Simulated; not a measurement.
## Zn2SeS (P-4m2): relaxation for a chemical potential

Wanted: Zn2SeS (P-4m2) at rest, in the settings of the defect cells.

Program: an electronic-structure code. Level of theory: plane-wave PAW DFT, r2SCAN; relaxation of a reference phase for chemical potentials; PAW set soft_1. Results are calculated unless marked as measured.

### Step 1. Starting point

It takes space group P-4m2 (No. 115, tetragonal). The conventional cell has a = 3.909 Å, b = 3.909 Å, c = 5.522 Å, α = 90.00°, β = 90.00°, γ = 90.00°. Nearest to Zn lie 2 S at 2.35 Å and 2 Se at 2.44 Å. Se has 4 Zn at 2.44 Å nearest. Nearest to S lie 4 Zn at 2.35 Å. Farther neighbours and most contacts between anions are not listed.

### Step 2. Reference phase

Lattice and positions are set free, within the symmetry that the program keeps.

r2scan/input.yaml

```yaml
crystal:
  lattice:
    - [3.9092871, 0.0, 0.0]
    - [0.0, 3.9092871, 0.0]
    - [0.0, 0.0, 5.5221151]
  atoms:
    - { symbol: Zn, position: [0.5, 0.0, 0.76306363] }
    - { symbol: Zn, position: [0.0, 0.5, 0.23693637] }
    - { symbol: Se, position: [0.0, 0.0, 0.5] }
    - { symbol: S, position: [0.5, 0.5, 0.0] }
basis:
  ecutwfc: 500
  xc_grid: 2
hamiltonian:
  xc: r2scan
  pseudopotentials: { kind: paw, paw: { folder: soft_1 } }
kpoints:
  mp_grid: { grid: [7, 7, 5] }
scf:
  occupations: { method: fermi_dirac, width: 0.01 }
  max_iter: 150
output:
  forces: true
  stress: true
relax:
  f_tol: 0.01
  max_steps: 60
  cell: {}
checkpoint:
  write: "../r2scan.run"
  compress: false
  write_wavefunctions: false
  write_every: 100000
```

The run is started by

```console
$ dft run input.yaml --threads 4 --pin off --max-ram 6594MiB --backend cpu --events-out ev --progress --plain --runs-dir out
```

Numbers of over 12 decimals in the logs are rounded to 6 here.

Log:

```text
[... repeated set-up lines and file paths are left out, and long positions are rounded to six places ...]
Engine: dft, aarch64-unknown-linux-gnu
Pseudopotentials: kind: paw
Pseudopotential: Zn, paw, valence charge 12, recommended cutoff 500 eV (meta_gga), soft_1/Zn.paw
Pseudopotential: Se, paw, valence charge 16, recommended cutoff 500 eV (meta_gga), soft_1/Se.paw
Pseudopotential: S, paw, valence charge 6, recommended cutoff 500 eV (meta_gga), soft_1/S.paw
Functional definition: r2SCAN
  parameter k0 = 0.174
  parameter k1 = 0.065
  parameter a1 = 4.9479
  exchange = r2scan_x(k0 = k0, k1 = k1, a1 = a1)
  correlation = r2scan_c
Crystal: 4 atoms, lattice volume = 84.392 Å³
Basis set: ecut = 500 eV, 2157 PW (Γ), exchange–correlation on 60×60×90 points (8 copies of the dense FFT grid, shifted against one another)
Bands: 28, of which v1, the nominal top of the filled ones, is band 23 counted from 1 (22 counted from 0)
Symmetry: 8 space group operations
Space group: P-4m2 (ITA 115), of the structure as read, at distance tolerance 4.4e-5 Å
k-points: 30 of 245 (time reversal used)
Non-local potential: Zn, projectors of the file, l = 0: 2, l = 1: 2, l = 2: 3, l = 3: 1
Non-local potential: Se, projectors of the file, l = 0: 2, l = 1: 2, l = 2: 3, l = 3: 1
Non-local potential: S, projectors of the file, l = 0: 2, l = 1: 2, l = 2: 1
PAW form: soft (Blöchl's): semilocal exchange-correlation on the pseudo side does not see the compensation charge
PAW frozen core: Zn, regenerated for the run's functional (the file was generated under x = pbe(κ = 0.804, μ = 0.219515), c = pbe(β = 0.066725))
PAW frozen core: Se, regenerated for the run's functional (the file was generated under x = pbe(κ = 0.804, μ = 0.219515), c = pbe(β = 0.066725))
PAW frozen core: S, regenerated for the run's functional (the file was generated under x = pbe(κ = 0.804, μ = 0.219515), c = pbe(β = 0.066725))
PAW one-centre angular grid: Zn, 590 points (default); XC on 160 Gauss nodes
PAW one-centre angular grid: Se, 590 points (default); XC on 160 Gauss nodes
PAW one-centre angular grid: S, 302 points (default); XC on 160 Gauss nodes
Initial density: superposition of atomic densities (chi_scale 0.1, normalization cell, long waves kept (reshape's long-wave potential 0.03 eV rms))
Initial wavefunctions: pseudopotential atomic-orbital guess
Functional: x = r2scan, c = r2scan; τ floored in thin density (d = 2e-4 eV/Å³)
SCF iter   1: F=—  HF=-13039.402326 eV  |F-HF|=—  |Δ(HF+E_count)|=         —  Δρ=6.67e-2  dr2=2.20e0  dr2_τ=2.11e-2  ethr=3.10e-3  ⟨swp⟩=7.3  Hψ=4257  notcnv=0
preconditioner: auto → Resta (q_TF=auto, 2.466 Å⁻¹)  ε∞=4.8  [insulator: Δε(μ)=1.875 eV  Ē_g=12.367 eV  σ=0.010 eV  W_gap=1.00  n_scr=20 (ndim 8)  ℏωp=24.3 eV  f_vac=0.013  D(μ)=0.00/eV (n_scr^D=0)  ε∞_Penn≈4.8]
SCF iter   2: F=—  HF=-13038.971019 eV  |F-HF|=—  |Δ(HF+E_count)|=   4.31e-1  Δρ=1.95e-2  dr2=2.49e-1  dr2_τ=4.33e-3  ethr=3.10e-3  ⟨swp⟩=2.3  Hψ=1690  notcnv=0  defer=30
SCF iter   3: F=—  HF=-13038.928551 eV  |F-HF|=—  |Δ(HF+E_count)|=   4.25e-2  Δρ=1.39e-2  dr2=1.10e-1  dr2_τ=9.26e-4  ethr=5.42e-4  ⟨swp⟩=2.3  Hψ=1659  notcnv=0
automatic band count: iteration 3 solves 27 bands in place of 28: the levels show a gap, and the empty bands left out lie too high to hold charge; the band table lists the bands solved (type scf.n_extra_bands for more)
SCF iter   4: F=—  HF=-13038.924087 eV  |F-HF|=—  |Δ(HF+E_count)|=   4.46e-3  Δρ=4.46e-3  dr2=1.12e-2  dr2_τ=1.11e-4  ethr=2.39e-4  ⟨swp⟩=3.0  Hψ=1488  notcnv=0
SCF iter   5: F=—  HF=-13038.927342 eV  |F-HF|=—  |Δ(HF+E_count)|=   3.25e-3  Δρ=9.82e-4  dr2=6.78e-4  dr2_τ=5.53e-5  ethr=2.43e-5  ⟨swp⟩=2.0  Hψ=1650  notcnv=0
SCF iter   6: F=—  HF=-13038.927331 eV  |F-HF|=—  |Δ(HF+E_count)|=   1.10e-5  Δρ=4.89e-4  dr2=1.24e-4  dr2_τ=1.86e-6  ethr=1.47e-6  ⟨swp⟩=2.0  Hψ=1618  notcnv=0
SCF iter   7: F=—  HF=-13038.927383 eV  |F-HF|=—  |Δ(HF+E_count)|=   5.20e-5  Δρ=1.89e-4  dr2=2.60e-5  dr2_τ=3.30e-7  ethr=2.70e-7  ⟨swp⟩=2.0  Hψ=1499  notcnv=0
SCF iter   8: F=—  HF=-13038.927384 eV  |F-HF|=—  |Δ(HF+E_count)|=   1.18e-6  Δρ=7.29e-5  dr2=1.88e-6  dr2_τ=2.47e-8  ethr=5.65e-8  ⟨swp⟩=2.0  Hψ=1500  notcnv=0
SCF iter   9: F=-13038.927386 eV  HF=-13038.927386 eV  |F-HF|=2.18e-8  |Δ(HF+E_count)|=   1.25e-6  Δρ=1.27e-5  dr2=7.32e-8  dr2_τ=3.36e-9  ethr=2.17e-10  ⟨swp⟩=4.3  Hψ=4044  notcnv=0
SCF 1 converged in 9 iterations: F = -13038.927386 eV  dr2 = 7.32e-8
  greatest PAW one-centre occupation: 1.000 electrons in one spin orbital (limit 2), on the Se atom at site 2 (counted from 0), in its partial waves of l = 2
relax step   1: F+E_penalty+E_count = -13038.92738563 eV  Δ(F+E_penalty+E_count) = +0.000e0 eV  max|allowed force component| = 8.738e-3 eV/Å  Δτ_max = 0.0000 Å  P = +0.057 GPa  Ω = 84.392 Å³  (9 SCF iters, dr2 threshold 1.00e-7 eV, accepted)
[... the SCF cycles and remarks between the steps are left out from here to the last step ...]
relax step   2: F+E_penalty+E_count = -13038.92739223 eV  Δ(F+E_penalty+E_count) = -6.594e-6 eV  max|allowed force component| = 3.727e-3 eV/Å  Δτ_max = 0.0005 Å  P = +0.021 GPa  Ω = 84.436 Å³  energy of the carried Pulay correction = -1.273e-5 eV  (5 SCF iters, dr2 threshold 1.26e-8 eV, accepted)
Initial wavefunctions: pseudopotential atomic-orbital guess (no wavefunctions were taken with the density)
iter 1 solved again at ethr=1.33e-7 eV; its pass at ethr=3.10e-3 eV (dr2=6.12e-5 eV) is discarded
SCF iter   1: F=—  HF=-13038.927402 eV  |F-HF|=—  |Δ(HF+E_count)|=         —  Δρ=6.83e-6  dr2=1.94e-8  dr2_τ=3.78e-10  ethr=1.33e-7  ⟨swp⟩=3.9  Hψ=6873  notcnv=0
eigensolver tolerance schedule: the retry pair's looser diagonalisation over-reported the residual by 3151.71 of it (diagonalisation noise at 0.16 of the residual, at the tolerance the schedule requests for it); [...]
SCF iter   2: F=—  HF=-13038.927405 eV  |F-HF|=—  |Δ(HF+E_count)|=   2.84e-6  Δρ=1.65e-6  dr2=2.50e-9  dr2_τ=1.22e-10  ethr=4.22e-11  ⟨swp⟩=3.1  Hψ=2183  notcnv=0
SCF iter   3: F=—  HF=-13038.927405 eV  |F-HF|=—  |Δ(HF+E_count)|=   1.56e-9  Δρ=9.72e-7  dr2=1.22e-9  dr2_τ=8.77e-12  ethr=5.43e-12  ⟨swp⟩=2.0  Hψ=1529  notcnv=0
SCF iter   4: F=—  HF=-13038.927405 eV  |F-HF|=—  |Δ(HF+E_count)|=  1.33e-10  Δρ=3.51e-7  dr2=1.52e-10  dr2_τ=8.58e-12  ethr=2.66e-12  ⟨swp⟩=2.0  Hψ=1530  notcnv=0
SCF iter   5: F=—  HF=-13038.927405 eV  |F-HF|=—  |Δ(HF+E_count)|=  1.00e-10  Δρ=2.17e-7  dr2=5.91e-11  dr2_τ=7.48e-13  ethr=1.00e-12  ⟨swp⟩=5.0  Hψ=3629  notcnv=0
SCF iter   6: F=-13038.927405 eV  HF=-13038.927405 eV  |F-HF|=7.28e-12  |Δ(HF+E_count)|=  3.64e-12  Δρ=8.04e-8  dr2=7.08e-12  dr2_τ=7.47e-14  ethr=1.00e-12  ⟨swp⟩=5.0  Hψ=3044  notcnv=0
SCF 3 converged in 6 iterations: F = -13038.927405 eV  dr2 = 7.08e-12
relax step   3: F+E_penalty+E_count = -13038.92740532 eV  Δ(F+E_penalty+E_count) = -1.309e-5 eV  max|allowed force component| = 3.752e-3 eV/Å  Δτ_max = 0.0000 Å  P = +0.021 GPa  Ω = 84.436 Å³  stress off target by 2.61e-2 GPa  SCF on the basis re-selected at this cell (its energy is not comparable with the rows above)  (6 SCF iters)
basis re-selected at this cell: Δ(F+E_penalty+E_count) = -1.309e-5 eV, ΔP = +0.000 GPa vs the last step (what re-selecting the basis moved, of the pressure what is left beyond the Pulay correction that the steps carried, after the strain that the cell walked [...]
SCF converged after 6 iterations
Free energy (F): -13038.927405 eV
Harris-Foulkes:  -13038.927405 eV  (|F-HF|=7.28e-12)
Internal energy: -13038.927405 eV  (E = F + TS)
E sigma→0 (E₀):  -13038.927405 eV
Fermi energy:    7.095077 eV
--- Per-component energies (eV) ---
  E_band       = -407.366734
  E_kinetic    = 508.837478
  E_local      = -7276.105997  (includes V_loc(G=0)·N_el)
  E_nonlocal   = 1333.321978
  E_hartree    = 3192.072988
  E_xc         = -304.476921
  E_vxc        = -288.671561  (∫ρ·V_xc dr)
  E_paw        = -6591.584172  (= ΣΔE_a)
  E_vpaw       = -1083.097876  (= ΣTr[D̂ρ^β])
  E_aug_tail   = 0.000140  (compensation charges beyond the density's cutoff)
  E_vtau       = 14.203038  (kinetic-family band-sum trace: ∫τ·v_τ [+ j·A + Jᵃ·Aᵃ] dr)
  E_ewald      = -3898.753140
  E_core_change = -2.239760  (= ΣΔE_core)
  E_smearing   = -0.000000  (= −TS)
  E_closure    = 0.000000  (closes the sum)
  Σ components = -13038.927405   (vs F -13038.927405, Δ=0.00e0)
--- Forces (eV/Å), atoms counted from 1 ---
  atom   1  Zn     0.00000000    -0.00000000    -0.00375243
  atom   2  Zn     0.00000000    -0.00000000     0.00375243
  atom   3  Se    -0.00000000     0.00000000     0.00000000
  atom   4  S     -0.00000000     0.00000000     0.00000000
  max |Σ_I F_I| component: 1.80e-16 eV/Å
--- Stress (GPa, compression-positive) ---
        0.018611       0.000000       0.000000
        0.000000       0.018611       0.000000
        0.000000       0.000000       0.026103
  P = ⅓ Tr σ = 0.0211 GPa (0.211 kbar)
--- Relaxed structure (2 steps of the walk, 2 accepted, 1 SCFs on fresh bases) ---
  F+E_penalty+E_count = -13038.92740532 eV   max|allowed force component| = 3.752e-3 eV/Å   (the final SCF, on the basis selected at the relaxed cell)
  cell:  # Å, volume = 84.4355 Å³
    - [3.909449, 0.0, 0]
    - [0.0, 3.909449, 0.0]
    - [0, 0.0, 5.524513]
  atoms:
    - { symbol: Zn, position: [0.500000, 0.0, 0.762966] }
    - { symbol: Zn, position: [0, 0.500000, 0.237034] }
    - { symbol: Se, position: [0, 0.0, 0.5] }
    - { symbol: S, position: [0.500000, 0.500000, 0] }
```

Wall time 11 s (4 threads of Arm Neoverse V2, shared host); peak memory 0.43 GiB; 43 s of CPU time.

Little changed from the start: no atom moved by 0.005 Å and no cell edge by 0.1 %.

Numbers from this step:

| Item | Value |
| --- | --- |
| energy per atom on the program's zero | -3259.7319 eV |

### Step 3. Outcome

| Item | Value |
| --- | --- |
| formation energy from Zn (hcp), Se (trigonal (grey) selenium) and S (Pnnm) | -0.907 eV/atom |
| volume per atom, start and end | 21.10 and 21.11 Å³ |
| cell vectors at the end, lengths | 3.909, 3.909, 5.525 Å |

The energy per atom is on the program's own zero and has a meaning only in differences between runs alike.

[Logs are printed without paths, hosts, clocks, repeated set-up lines and the standing remarks that a program may print on its own settings, such as how far it seeks lower states.]

[Elemental Th, Pa, Ac and Ra were run at their measured lattice, without relaxation.]

[Hosts, paths, dates, database ids (printed as entryN), source tags and the programs' standing remarks are cut or masked in the printed files.]
